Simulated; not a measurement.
# N_C (+1) in a 216-atom cell of C (Fd-3m), part 2 of 2

Wanted: the geometry of N_C at charge +1 in C (Fd-3m), and the states that it brings. We take a cell of 216 host atoms with 1 C taken out and 1 N put in.

Plane-wave PAW DFT, PBEsol and HSE06; relaxation and single points of a defect supercell at fixed charge in a uniform background.

So far. Step 3 (Single point): Under PBEsol at the first k-point of a 2×2×2 shifted mesh, the highest filled state is spread over 211 of 216 atoms, and the lowest empty one, 4.19 eV above it, is spread over 31 of 216 atoms.

### Step 5. Single point

Level of this step: plane-wave PAW DFT, HSE06; single point of a supercell at fixed charge in a uniform background; PAW set soft_1.

This run also reports how far each state near the gap is spread.

The input, qp1.hyb/input.yaml:

```yaml
crystal:
  checkpoint: "../qp1.hrelax.run"
  host: checkpoint
total_charge: 1
basis:
  ecutwfc: 420
  xc_grid: 2
hamiltonian:
  xc: hse06
  pseudopotentials: { kind: paw, paw: { folder: soft_1 } }
kpoints:
  mp_grid: { grid: [1, 1, 1] }
scf:
  occupations: { method: fixed }
  max_iter: 80
output:
  forces: true
  charged_corrections:
    epsilon: 5.86
    static_epsilon: 5.86
    defect_position: [0.416667, 0.416667, 0.416667]
  eigenvalues: true
  eigenstates: { localisation: true }
checkpoint:
  read: "../qp1.hrelax.run"
  write: "../qp1.hyb.run"
  compress: false
  write_wavefunctions: false
  write_every: 100000
```

The run is started by

```
> dft run input.yaml --threads 32 --pin off --max-ram 84787MiB --backend cuda --events-out ev --progress --plain --runs-dir out --max-vram 78GiB
```

Numbers of over 12 decimals in the logs are rounded to 6 here.

The log of the run:

```text
[...]
Crystal: 216 atoms, lattice volume = 1203.237 Å³
Basis set: ecut = 420 eV, 23583 PW (Γ), exchange–correlation on 144×144×144 points (8 copies of the dense FFT grid, shifted against one another)
Bands: 648, of which v1, the nominal top of the filled ones, is band 432 counted from 1 (431 counted from 0)
Symmetry: 24 space group operations
[...]
k-points: 1
[...]
SCF iter   2: F=—  HF=-54317.935699 eV  |Δ(HF+E_count)|=   1.72e-1  Δρ=4.48e-3  dr2=8.21e-2  Hψ=1434
[...]
SCF iter   5: F=-54317.907207 eV  HF=-54317.908013 eV  |Δ(HF+E_count)|=   2.42e-4  Δρ=1.66e-4  dr2=8.76e-4  Hψ=1711
SCF 1 stopped early in 5 iterations: F = -54317.907207 eV  dr2 = 8.76e-4
[...]
hybrid outer 1: dexx = +2.257e-1 eV, tail = 2.47e-4 eV
[...]
SCF iter   1: F=—  HF=-54335.070469 eV  |Δ(HF+E_count)|=         —  Δρ=1.88e-5  dr2=5.94e-6  Hψ=1520
[...]
SCF iter   2: F=—  HF=-54335.070469 eV  |Δ(HF+E_count)|=   4.90e-7  Δρ=6.48e-6  dr2=4.93e-7  Hψ=2186
[...]
SCF iter   4: F=-54335.070472 eV  HF=-54335.070472 eV  |Δ(HF+E_count)|=   1.30e-7  Δρ=1.93e-6  dr2=2.06e-8  Hψ=1901
SCF 3 converged in 4 iterations: F = -54335.070472 eV  dr2 = 2.06e-8
[...]
Free energy (F): -54335.070472 eV
[...]
Internal energy: -54335.070472 eV  (E = F + TS)
E sigma→0 (E₀):  -54335.070472 eV
Fermi energy:    13.042054 eV
[...]
--- Forces (eV/Å), atoms counted from 1 ---
  atom   1  C     -0.00004252    -0.00004252    -0.00004252
  atom   2  C     -0.00009960     0.00026433     0.00026433
  [... 4 atoms left out ...]
  [... 210 more lines of this table ...]
  max |Σ_I F_I| component: 2.22e-18 eV/Å
--- Charged-cell corrections in eV (Makov–Payne, q = +1.000 e, ε = 5.860) ---
[...]
E_corr1          = +0.327752  (monopole, q²α_M/2εL)
[...]
--- Band table (eV) ---
[...]
```

Run time: 11 s. Hardware: 1 × NVIDIA GB200 with 32 threads of Arm Neoverse V2, shared host; peak memory 2.4 GiB; 40 s of CPU time.

Under HSE06 at the zone centre alone, the highest filled state is spread over 213 of 216 atoms, and the lowest empty one, 4.90 eV above it, is spread over 55 of 216 atoms.

### Step 6. Single point on the relaxed structure

The energy is taken again at one point at (¼, ¼, ¼), on the same structure.

The sampling is now one point at (¼, ¼, ¼).

qp1.hybq/input.yaml, as its differences from qp1.hyb/input.yaml of step 5:

```diff
@@ -11,3 +11,3 @@
 kpoints:
-  mp_grid: { grid: [1, 1, 1] }
+  mp_grid: { grid: [1, 1, 1], shift: [0.25, 0.25, 0.25] }
 scf:
@@ -22,6 +22,5 @@
   eigenvalues: true
-  eigenstates: { localisation: true }
 checkpoint:
   read: "../qp1.hrelax.run"
-  write: "../qp1.hyb.run"
+  write: "../qp1.hybq.run"
   compress: false
```

The log of the run:

```text
[...]
Warning: kpoints.mp_grid.shift: disabling space-group detection — at a shift other than 0 and half a step a hybrid functional's run that is held to the crystal's symmetry can end above its lowest state, and by default nothing tells of it, so the full k-mesh [...]
[...]
Crystal: 216 atoms, lattice volume = 1203.237 Å³
Basis set: ecut = 420 eV, 23583 PW (Γ), exchange–correlation on 144×144×144 points (8 copies of the dense FFT grid, shifted against one another)
Bands: 648, of which v1, the nominal top of the filled ones, is band 432 counted from 1 (431 counted from 0)
Symmetry: 1 space group operations
k-points: 1
[...]
Stability of the state it starts from, as read at its close in the unpolarized treatment: not read, because the functional holds exact exchange (a hybrid, or Hartree-Fock), whose exchange loop this test does not read (fock_operator)
[...]
SCF iter   3: F=-54336.690403 eV  HF=-54336.690403 eV  |Δ(HF+E_count)|=   1.33e-6  Δρ=4.23e-6  dr2=9.66e-8  Hψ=2388
SCF 3 converged in 3 iterations: F = -54336.690403 eV  dr2 = 9.66e-8
[...]
the search or the solves at the SCF's close seem to have found levels that the self-consistency loop had missed (the run counts 1). By its estimate they hold under 1e-12 electrons; where the run keeps them, the occupations were computed again with them
[...]
Free energy (F): -54336.690403 eV
[...]
Internal energy: -54336.690403 eV  (E = F + TS)
E sigma→0 (E₀):  -54336.690403 eV
Fermi energy:    12.698802 eV
[...]
--- Forces (eV/Å), atoms counted from 1 ---
  atom   1  C     -0.00779859    -0.00779707    -0.00779390
  atom   2  C     -0.00798783    -0.00801126    -0.00800880
  [... 4 atoms left out ...]
  [... 210 more lines of this table ...]
  max |Σ_I F_I| component: 1.02e-4 eV/Å
--- Charged-cell corrections in eV (Makov–Payne, q = +1.000 e, ε = 5.860) ---
[...]
E_corr1          = +0.327752  (monopole, q²α_M/2εL)
[...]
--- Band table (eV) ---
[...]
```

Elapsed: 14 s, on 1 × NVIDIA GB200 with 32 threads; peak memory 4.6 GiB.

Under HSE06 at one point at (¼, ¼, ¼) the largest force component on this structure is 0.01 eV/Å. Filled and empty levels lie 5.57 eV apart.

From the caveats of place-levels on the HSE06 run of this state at one point at (¼, ¼, ¼), each cut to its opening words:

- charge +1: how wide its charge is, is not read beside other atoms or cores, and a band state would take no correction

### Step 7. Results

```yaml
charge: +1
total_moment: none, the run has no spin polarisation
energy_gained_in_the_first_finished_relaxation_of_this_state_as_set_up: 12.41 eV, from the randomly displaced start
largest_displacement_from_the_ideal_sites_hse06: 0.01 Å, counted against the far atoms
neighbours_of_n109_hse06: C 1.54, C 1.54, C 1.54, C 1.54, C 2.50, C 2.50, C 2.50, C 2.50, C 2.50, C 2.50, C 2.50, C 2.50, C 2.50, C 2.50 Å
correction_by_place_levels_image_charge_and_alignment_hse06: 0.32 eV
move_of_n109_off_its_site: 0.00 Å
highest_filled_state_at_the_first_k_point_pbesol_2x2x2_shifted_mesh: spread over 211 of 216 atoms
lowest_empty_state_at_the_first_k_point_pbesol_2x2x2_shifted_mesh: 4.19 eV above it, spread over 31 of 216 atoms
highest_filled_state_at_the_first_k_point_hse06_zone_centre_alone: spread over 213 of 216 atoms
lowest_empty_state_at_the_first_k_point_hse06_zone_centre_alone: 4.90 eV above it, spread over 55 of 216 atoms
```

At charge +1 the cell relaxes by 12.41 eV from its start (a figure that depends in part on that start) in its first finished relaxation; after the last one (HSE06) atoms stand up to 0.01 Å from the ideal sites; at the first k-point (PBEsol, 2×2×2 shifted mesh) the highest filled state is spread over 211 of 216 atoms and the lowest empty one lies 4.19 eV above it. place-levels (HSE06) holds charge +1 at 0 μB, and puts (+1/0) at 3.49 eV above the valence top, with a gap of 5.32 eV. The energy fell by 12.410 eV from the randomly displaced start; against the sites as typed, C105 ends farthest off, by 0.01 Å. What this leaves open (HSE06 results): no wide search over starts, one cell size, no temperature.

[Logs are printed without paths, hosts, clocks, repeated set-up lines and the standing remarks that a program may print on its own settings, such as how far it seeks lower states.]

[Hosts, paths, dates, database ids (printed as entryN), source tags and the programs' standing remarks are cut or masked in the printed files.]

[A defect's name tells the site on which it was built; relaxed atoms can leave that site.]

[For some hosts the program warned that the k-mesh of the response run may be too coarse for force constants and the static dielectric constant; such warnings are not shown here.]
